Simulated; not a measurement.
# CdS (Greenockite) under biaxial strain, [001] free, part 2 of 3

How do the gap, the valleys and the masses of CdS (Greenockite) change in a film strained to its substrate, grown along [001]? The cell was relaxed beforehand at this level; its volume lies 1.2 % over that of the starting entry.

DFT r2SCAN, scalar-relativistic, plane waves, PAW; PAW set soft_1.

So far, gap on the ground-state mesh (eV): step 2 (tighter thresholds) 1.63; step 4 (band edges, strain +0 %) 1.63; step 6 (band edges, strain -0.5 %) 1.62; step 8 (band edges, strain +0.5 %) 1.63.

The database entry behind the starting cell differs from later determinations by our own check (about 0.35 % long), so it need not match the best structure at ambient conditions.

## (9) Cell, strain -1 %

The cell differs from the one that the last finished run ended in (a 4.186 → 4.123 Å, b 4.186 → 4.123 Å, c 6.735 → 6.832 Å).

File input.yaml:

```yaml
crystal:
  lattice:
    - [4.1233304098, 0.0, 0.0]
    - [-2.0616652049, 3.5709088831, 0.0]
    - [0.0, 0.0, 6.8322941553]
  atoms:
    - { symbol: Cd, position: [0.3333333333, 0.6666666667, -0.0009648014] }
    - { symbol: Cd, position: [0.6666666667, 0.3333333333, 0.4990351986] }
    - { symbol: S, position: [0.3333333333, 0.6666666667, 0.3759648014] }
    - { symbol: S, position: [0.6666666667, 0.3333333333, 0.8759648014] }
kpoints:
  mp_grid: { grid: [6, 6, 4] }
hamiltonian:
  xc: r2scan
  pseudopotentials: { kind: paw, paw: { folder: soft_1 } }
scf:
  occupations: { method: gaussian, width: 0.02 }
output:
  forces: true
  stress: true
  eigenvalues: true
relax:
  adjacent_minimum: "off"
  f_tol: 0.001
  max_steps: 60
```

Run with:

```sh
$ dft run input.yaml --threads 4 --pin off --max-ram 9216MiB --backend cpu --events-out ev --progress --plain --runs-dir out
```

Numbers of over 12 decimals in the logs are rounded to 6 here.

Log:

```text
[...]
Crystal: 4 atoms, lattice volume = 100.599 Å³
Basis set: ecut = 500 eV, 2563 PW (Γ), exchange–correlation on 128×128×200 points (64 copies of the dense FFT grid, shifted against one another)
Bands: 32, of which v1, the nominal top of the filled ones, is band 26 counted from 1 (25 counted from 0)
Symmetry: 12 space group operations
[...]
--- Relaxed structure (4 steps of the walk, 4 accepted, 0 SCFs on fresh bases) ---
  F+E_penalty+E_count = -18351.34336028 eV   max|allowed force component| = 5.253e-6 eV/Å
  atoms:
    - { symbol: Cd, position: [0.333333, 0.666667, 0.00134098] }
    - { symbol: Cd, position: [0.666667, 0.333333, 0.501341] }
    - { symbol: S, position: [0.333333, 0.666667, 0.373659] }
    - { symbol: S, position: [0.666667, 0.333333, 0.873659] }
[key lines of the parts left out:]
SCF converged after 2 iterations
Free energy (F): -18351.343360 eV
Fermi energy:    7.280298 eV
P = ⅓ Tr σ = 0.6277 GPa (6.277 kbar)
```

Elapsed: 19 s, on 4 threads of Arm Neoverse V1, shared host; peak memory 0.57 GiB; 71 s of CPU time.

Step by step:

| step | energy less that of the first step (eV) | largest force component (eV/Å) |
| --- | --- | --- |
| 1 | 0.0000 | 0.1418 |
| 2 | -0.0039 | 0.0566 |
| 3 | -0.0046 | 0.0030 |
| 4 | -0.0046 | 0.0000 |

Forces are held to the 12 operations that the run works with; a distortion that breaks them can't arise in this run.

The atoms that moved most (Å):

| atom | dx | dy | dz | length |
| --- | --- | --- | --- | --- |
| S4 | 0.000 | 0.000 | -0.016 | 0.016 |
| Cd1 | 0.000 | 0.000 | 0.016 | 0.016 |
| Cd2 | 0.000 | 0.000 | 0.016 | 0.016 |
| S3 | 0.000 | 0.000 | -0.016 | 0.016 |

With a free strain of +0.96 %, built into this cell, the stress on the free axis is gone.

## (10) Band edges, strain -1 %

File input.yaml:

```yaml
crystal:
  lattice:
    - [4.1233304098, 0.0, 0.0]
    - [-2.0616652049, 3.5709088831, 0.0]
    - [0.0, 0.0, 6.8322941553]
  atoms:
    - { symbol: Cd, position: [0.3333333333, 0.6666666667, 0.0013409762] }
    - { symbol: Cd, position: [0.6666666667, 0.3333333333, 0.5013409762] }
    - { symbol: S, position: [0.3333333333, 0.6666666667, 0.3736590238] }
    - { symbol: S, position: [0.6666666667, 0.3333333333, 0.8736590238] }
kpoints:
  mp_grid: { grid: [6, 6, 4] }
hamiltonian:
  xc: r2scan
  pseudopotentials: { kind: paw, paw: { folder: soft_1 } }
scf:
  occupations: { method: gaussian, width: 0.01 }
  n_extra_bands: 10
output:
  eigenvalues: true
  eigenstates:
    kpoints:
      - [0.0, 0.0, 0.0]
      - [0.005249987, -0.002624994, 0.0]
      - [0.0, 0.004546622, 0.0]
      - [0.0, 0.0, 0.008699147]
      - [0.003712302, 0.001358797, 0.0]
      - [0.003712302, -0.005071098, 0.0]
      - [0.003712302, -0.001856151, 0.006151226]
      - [0.003712302, -0.001856151, -0.006151226]
      [... 98 more points cut here ...]
checkpoint:
  read: start.run
  write: ck
  compress: false
  write_wavefunctions: false
  write_every: 100000
```

Log:

```text
[...]
Crystal: 4 atoms, lattice volume = 100.599 Å³
Basis set: ecut = 500 eV, 2563 PW (Γ), exchange–correlation on 128×128×200 points (64 copies of the dense FFT grid, shifted against one another)
Bands: 36, of which v1, the nominal top of the filled ones, is band 26 counted from 1 (25 counted from 0)
Symmetry: 12 space group operations
[...]
k-points: 21 of 144 (time reversal used)
[...]
--- Band table (eV; the first three rows and the last of 21) ---
  k-point 0: bands = [... 22 lower, 5.7395, 6.3661, 6.4751, 6.4751, 8.0853, 9.8321, 13.5142, 13.5142, ... 6 higher]
  k-point 1: bands = [... 22 lower, 5.8413, 5.8413, 6.3609, 6.3609, 8.9323, 9.8839, 13.1381, 13.5811, ... 6 higher]
  k-point 2: bands = [... 22 lower, 6.0950, 6.0950, 6.0950, 6.0950, 9.7810, 9.7810, 13.0086, 13.0086, ... 6 higher]
  k-point 20: bands = [... 22 lower, 4.0327, 4.0327, 5.2686, 5.2686, 11.2320, 11.2320, 12.7778, 12.7778, ... 6 higher]
[key lines of the parts left out:]
SCF converged after 3 iterations
Free energy (F): -18351.343360 eV
Fermi energy:    7.280233 eV
```

Wall time 20 s (4 threads); peak memory 0.66 GiB.

Principal masses from central differences at 0.008 and 0.03 1/Å; none where several bands meet, where no mass tensor could be fitted or where the gap at the point is too small for a parabola. Band extrema:

| band | point | k1 | k2 | k3 | valleys in the zone | degeneracy | E - E_VBM (eV) | direct gap there (eV) | m1 (m_e) | m2 (m_e) | m3 (m_e) | DOS mass of one valley (m_e) | conductivity mass (m_e) | non-parabolicity (1/eV) |
| --- | --- | --- | --- | --- | --- | --- | --- | --- | --- | --- | --- | --- | --- | --- |
| conduction | Γ | 0 | 0 | 0 | 1 | 1 | 1.61 | 1.61 | 0.145 | 0.163 | 0.163 | 0.157 | 0.156 | - |
| valence | Γ | 0 | 0 | 0 | 1 | 2 | 0 | 1.61 | - | - | - | - | - | - |

The gap is 1.610 eV, -17 meV against the first member of the series.

## (11) Cell, strain +1 %

The cell differs from the one that the last finished run ended in (a 4.123 → 4.207 Å, b 4.123 → 4.207 Å, c 6.832 → 6.702 Å).

File input.yaml:

```yaml
crystal:
  lattice:
    - [4.206630014, 0.0, 0.0]
    - [-2.103315007, 3.6430484565, 0.0]
    - [0.0, 0.0, 6.7019447069]
  atoms:
    - { symbol: Cd, position: [0.3333333333, 0.6666666667, -0.0009648014] }
    - { symbol: Cd, position: [0.6666666667, 0.3333333333, 0.4990351986] }
    - { symbol: S, position: [0.3333333333, 0.6666666667, 0.3759648014] }
    - { symbol: S, position: [0.6666666667, 0.3333333333, 0.8759648014] }
kpoints:
  mp_grid: { grid: [6, 6, 4] }
hamiltonian:
  xc: r2scan
  pseudopotentials: { kind: paw, paw: { folder: soft_1 } }
scf:
  occupations: { method: gaussian, width: 0.02 }
output:
  forces: true
  stress: true
  eigenvalues: true
relax:
  adjacent_minimum: "off"
  f_tol: 0.001
  max_steps: 60
```

Log:

```text
[...]
Crystal: 4 atoms, lattice volume = 102.707 Å³
Basis set: ecut = 500 eV, 2623 PW (Γ), exchange–correlation on 128×128×200 points (64 copies of the dense FFT grid, shifted against one another)
Bands: 32, of which v1, the nominal top of the filled ones, is band 26 counted from 1 (25 counted from 0)
Symmetry: 12 space group operations
[...]
--- Relaxed structure (5 steps of the walk, 5 accepted, 0 SCFs on fresh bases) ---
  F+E_penalty+E_count = -18351.34356759 eV   max|allowed force component| = 6.610e-5 eV/Å
  atoms:
    - { symbol: Cd, position: [0.333333, 0.666667, -0.00327604] }
    - { symbol: Cd, position: [0.666667, 0.333333, 0.496724] }
    - { symbol: S, position: [0.333333, 0.666667, 0.378276] }
    - { symbol: S, position: [0.666667, 0.333333, 0.878276] }
[key lines of the parts left out:]
SCF converged after 2 iterations
Free energy (F): -18351.343568 eV
Fermi energy:    6.968040 eV
P = ⅓ Tr σ = -0.6122 GPa (-6.122 kbar)
```

Run time: 24 s. Hardware: 4 threads; peak memory 0.57 GiB.

With a free strain of -0.96 %, built into this cell, the stress on the free axis is gone.

## (12) Band edges, strain +1 %

File input.yaml:

```yaml
crystal:
  lattice:
    - [4.206630014, 0.0, 0.0]
    - [-2.103315007, 3.6430484565, 0.0]
    - [0.0, 0.0, 6.7019447069]
  atoms:
    - { symbol: Cd, position: [0.3333333333, 0.6666666667, -0.0032760435] }
    - { symbol: Cd, position: [0.6666666667, 0.3333333333, 0.4967239565] }
    - { symbol: S, position: [0.3333333333, 0.6666666667, 0.3782760435] }
    - { symbol: S, position: [0.6666666667, 0.3333333333, 0.8782760435] }
kpoints:
  mp_grid: { grid: [6, 6, 4] }
hamiltonian:
  xc: r2scan
  pseudopotentials: { kind: paw, paw: { folder: soft_1 } }
scf:
  occupations: { method: gaussian, width: 0.01 }
  n_extra_bands: 10
output:
  eigenvalues: true
  eigenstates:
    kpoints:
      - [0.0, 0.0, 0.0]
      - [0.005356048, -0.002678024, 0.0]
      - [0.0, 0.004638473, 0.0]
      - [0.0, 0.0, 0.008533181]
      - [0.003787298, 0.001386247, 0.0]
      - [0.003787298, -0.005173545, 0.0]
      - [0.003787298, -0.001893649, 0.00603387]
      - [0.003787298, -0.001893649, -0.00603387]
      [... 98 more points cut here ...]
checkpoint:
  read: start.run
  write: ck
  compress: false
  write_wavefunctions: false
  write_every: 100000
```

Log:

```text
[...]
Crystal: 4 atoms, lattice volume = 102.707 Å³
Basis set: ecut = 500 eV, 2623 PW (Γ), exchange–correlation on 128×128×200 points (64 copies of the dense FFT grid, shifted against one another)
Bands: 36, of which v1, the nominal top of the filled ones, is band 26 counted from 1 (25 counted from 0)
Symmetry: 12 space group operations
[...]
k-points: 21 of 144 (time reversal used)
[...]
--- Band table (eV; the first three rows and the last of 21) ---
  k-point 0: bands = [... 22 lower, 5.3949, 6.1414, 6.1414, 6.1615, 7.7746, 9.2277, 13.0534, 13.0534, ... 6 higher]
  k-point 1: bands = [... 22 lower, 5.4991, 5.4991, 6.0267, 6.0267, 8.6054, 9.3276, 13.0521, 13.1073, ... 6 higher]
  k-point 2: bands = [... 22 lower, 5.7577, 5.7577, 5.7577, 5.7577, 9.3607, 9.3607, 12.7967, 12.7967, ... 6 higher]
  k-point 20: bands = [... 22 lower, 3.7961, 3.7961, 5.1621, 5.1621, 11.0736, 11.0736, 12.6485, 12.6485, ... 6 higher]
[key lines of the parts left out:]
SCF converged after 3 iterations
Free energy (F): -18351.343568 eV
Fermi energy:    6.968039 eV
```

Run time: 20 s. Hardware: 4 threads; peak memory 0.66 GiB; 77 s of CPU time.

Principal masses from central differences at 0.008 and 0.03 1/Å; none where several bands meet, where no mass tensor could be fitted or where the gap at the point is too small for a parabola; none for the valence maximum, since another band lies close below it and the curvature changes within a few kT or between the two step lengths. Band extrema:

| band | point | k1 | k2 | k3 | valleys in the zone | degeneracy | E - E_VBM (eV) | direct gap there (eV) | m1 (m_e) | m2 (m_e) | m3 (m_e) | DOS mass of one valley (m_e) | conductivity mass (m_e) | non-parabolicity (1/eV) |
| --- | --- | --- | --- | --- | --- | --- | --- | --- | --- | --- | --- | --- | --- | --- |
| conduction | Γ | 0 | 0 | 0 | 1 | 1 | 1.613 | 1.613 | 0.151 | 0.157 | 0.157 | 0.155 | 0.155 | - |
| valence | Γ | 0 | 0 | 0 | 1 | 1 | 0 | 1.613 | - | - | - | - | - | - |

The gap is 1.613 eV, -14 meV against the first member of the series.

## (13) Cell, strain -1.5 %

The cell differs from the one that the last finished run ended in (a 4.207 → 4.103 Å, b 4.207 → 4.103 Å, c 6.702 → 6.865 Å).

File input.yaml:

```yaml
crystal:
  lattice:
    - [4.1025055087, 0.0, 0.0]
    - [-2.0512527543, 3.5528739897, 0.0]
    - [0.0, 0.0, 6.8648815174]
  atoms:
    - { symbol: Cd, position: [0.3333333333, 0.6666666667, -0.0009648014] }
    - { symbol: Cd, position: [0.6666666667, 0.3333333333, 0.4990351986] }
    - { symbol: S, position: [0.3333333333, 0.6666666667, 0.3759648014] }
    - { symbol: S, position: [0.6666666667, 0.3333333333, 0.8759648014] }
kpoints:
  mp_grid: { grid: [6, 6, 4] }
hamiltonian:
  xc: r2scan
  pseudopotentials: { kind: paw, paw: { folder: soft_1 } }
scf:
  occupations: { method: gaussian, width: 0.02 }
output:
  forces: true
  stress: true
  eigenvalues: true
relax:
  adjacent_minimum: "off"
  f_tol: 0.001
  max_steps: 60
```

Log:

```text
[...]
Crystal: 4 atoms, lattice volume = 100.060 Å³
Basis set: ecut = 500 eV, 2563 PW (Γ), exchange–correlation on 120×120×216 points (64 copies of the dense FFT grid, shifted against one another)
Bands: 32, of which v1, the nominal top of the filled ones, is band 26 counted from 1 (25 counted from 0)
Symmetry: 12 space group operations
[...]
--- Relaxed structure (5 steps of the walk, 5 accepted, 0 SCFs on fresh bases) ---
  F+E_penalty+E_count = -18351.33582793 eV   max|allowed force component| = 2.167e-5 eV/Å
  atoms:
    - { symbol: Cd, position: [0.333333, 0.666667, 0.0024929] }
    - { symbol: Cd, position: [0.666667, 0.333333, 0.502493] }
    - { symbol: S, position: [0.333333, 0.666667, 0.372507] }
    - { symbol: S, position: [0.666667, 0.333333, 0.872507] }
[key lines of the parts left out:]
SCF converged after 2 iterations
Free energy (F): -18351.335828 eV
Fermi energy:    7.362316 eV
P = ⅓ Tr σ = 0.9448 GPa (9.448 kbar)
```

Elapsed: 24 s, on 4 threads; peak memory 0.56 GiB; 88 s of CPU time.

With a free strain of +1.44 %, built into this cell, the stress on the free axis is gone.

## (14) Band edges, strain -1.5 %

File input.yaml:

```yaml
crystal:
  lattice:
    - [4.1025055087, 0.0, 0.0]
    - [-2.0512527543, 3.5528739897, 0.0]
    - [0.0, 0.0, 6.8648815174]
  atoms:
    - { symbol: Cd, position: [0.3333333333, 0.6666666667, 0.0024928987] }
    - { symbol: Cd, position: [0.6666666667, 0.3333333333, 0.5024928987] }
    - { symbol: S, position: [0.3333333333, 0.6666666667, 0.3725071013] }
    - { symbol: S, position: [0.6666666667, 0.3333333333, 0.8725071013] }
kpoints:
  mp_grid: { grid: [6, 6, 4] }
hamiltonian:
  xc: r2scan
  pseudopotentials: { kind: paw, paw: { folder: soft_1 } }
scf:
  occupations: { method: gaussian, width: 0.01 }
  n_extra_bands: 10
output:
  eigenvalues: true
  eigenstates:
    kpoints:
      - [0.0, 0.0, 0.0]
      - [0.005223472, -0.002611736, 0.0]
      - [0.0, 0.00452366, 0.0]
      - [0.0, 0.0, 0.008740639]
      - [0.003693553, 0.001351934, 0.0]
      - [0.003693553, -0.005045487, 0.0]
      - [0.003693553, -0.001846776, 0.006180565]
      - [0.003693553, -0.001846776, -0.006180565]
      [... 98 more points cut here ...]
checkpoint:
  read: start.run
  write: ck
  compress: false
  write_wavefunctions: false
  write_every: 100000
```

Log:

```text
[...]
Crystal: 4 atoms, lattice volume = 100.060 Å³
Basis set: ecut = 500 eV, 2563 PW (Γ), exchange–correlation on 120×120×216 points (64 copies of the dense FFT grid, shifted against one another)
Bands: 36, of which v1, the nominal top of the filled ones, is band 26 counted from 1 (25 counted from 0)
Symmetry: 12 space group operations
[...]
k-points: 21 of 144 (time reversal used)
[...]
--- Band table (eV; the first three rows and the last of 21) ---
  k-point 0: bands = [... 22 lower, 5.8302, 6.4151, 6.5635, 6.5635, 8.1609, 9.9893, 13.5630, 13.6367, ... 6 higher]
  k-point 1: bands = [... 22 lower, 5.9315, 5.9315, 6.4494, 6.4494, 9.0154, 10.0291, 13.1692, 13.7065, ... 6 higher]
  k-point 2: bands = [... 22 lower, 6.1841, 6.1841, 6.1841, 6.1841, 9.8914, 9.8914, 13.0659, 13.0659, ... 6 higher]
  k-point 20: bands = [... 22 lower, 4.0973, 4.0973, 5.3000, 5.3000, 11.2737, 11.2737, 12.8087, 12.8087, ... 6 higher]
[key lines of the parts left out:]
SCF converged after 3 iterations
Free energy (F): -18351.335828 eV
Fermi energy:    7.362249 eV
```

The job ended after 20 s (4 threads; peak memory 0.65 GiB).

Principal masses from central differences at 0.008 and 0.03 1/Å; none where several bands meet, where no mass tensor could be fitted or where the gap at the point is too small for a parabola. Band extrema:

| band | point | k1 | k2 | k3 | valleys in the zone | degeneracy | E - E_VBM (eV) | direct gap there (eV) | m1 (m_e) | m2 (m_e) | m3 (m_e) | DOS mass of one valley (m_e) | conductivity mass (m_e) | non-parabolicity (1/eV) |
| --- | --- | --- | --- | --- | --- | --- | --- | --- | --- | --- | --- | --- | --- | --- |
| conduction | Γ | 0 | 0 | 0 | 1 | 1 | 1.597 | 1.597 | 0.143 | 0.164 | 0.164 | 0.157 | 0.156 | - |
| valence | Γ | 0 | 0 | 0 | 1 | 2 | 0 | 1.597 | - | - | - | - | - | - |

The gap is 1.597 eV, -30 meV against the first member of the series.

## (15) Cell, strain +1.5 %

The cell differs from the one that the last finished run ended in (a 4.103 → 4.227 Å, b 4.103 → 4.227 Å, c 6.865 → 6.669 Å).

File input.yaml:

```yaml
crystal:
  lattice:
    - [4.2274549151, 0.0, 0.0]
    - [-2.1137274575, 3.6610833498, 0.0]
    - [0.0, 0.0, 6.6693573448]
  atoms:
    - { symbol: Cd, position: [0.3333333333, 0.6666666667, -0.0009648014] }
    - { symbol: Cd, position: [0.6666666667, 0.3333333333, 0.4990351986] }
    - { symbol: S, position: [0.3333333333, 0.6666666667, 0.3759648014] }
    - { symbol: S, position: [0.6666666667, 0.3333333333, 0.8759648014] }
kpoints:
  mp_grid: { grid: [6, 6, 4] }
hamiltonian:
  xc: r2scan
  pseudopotentials: { kind: paw, paw: { folder: soft_1 } }
scf:
  occupations: { method: gaussian, width: 0.02 }
output:
  forces: true
  stress: true
  eigenvalues: true
relax:
  adjacent_minimum: "off"
  f_tol: 0.001
  max_steps: 60
```

Log:

```text
[...]
Crystal: 4 atoms, lattice volume = 103.222 Å³
Basis set: ecut = 500 eV, 2671 PW (Γ), exchange–correlation on 128×128×200 points (64 copies of the dense FFT grid, shifted against one another)
Bands: 32, of which v1, the nominal top of the filled ones, is band 26 counted from 1 (25 counted from 0)
Symmetry: 12 space group operations
[...]
--- Relaxed structure (4 steps of the walk, 4 accepted, 0 SCFs on fresh bases) ---
  F+E_penalty+E_count = -18351.33637061 eV   max|allowed force component| = 4.535e-4 eV/Å
  atoms:
    - { symbol: Cd, position: [0.333333, 0.666667, -0.0044191] }
    - { symbol: Cd, position: [0.666667, 0.333333, 0.495581] }
    - { symbol: S, position: [0.333333, 0.666667, 0.379419] }
    - { symbol: S, position: [0.666667, 0.333333, 0.879419] }
[key lines of the parts left out:]
SCF converged after 2 iterations
Free energy (F): -18351.336371 eV
Fermi energy:    6.902134 eV
P = ⅓ Tr σ = -0.9124 GPa (-9.124 kbar)
```

Elapsed: 21 s, on 4 threads; peak memory 0.57 GiB.

With a free strain of -1.44 %, built into this cell, the stress on the free axis is gone.

(Part 2 of 3 ends here.)

[Launcher and loader lines and one remark on files are left out of these logs.]

[Logs are printed without paths, hosts, clocks, repeated set-up lines and the standing remarks that a program may print on its own settings, such as how far it seeks lower states.]

[Hosts, paths, dates, database ids (printed as entryN), source tags and the programs' standing remarks are cut or masked in the printed files.]
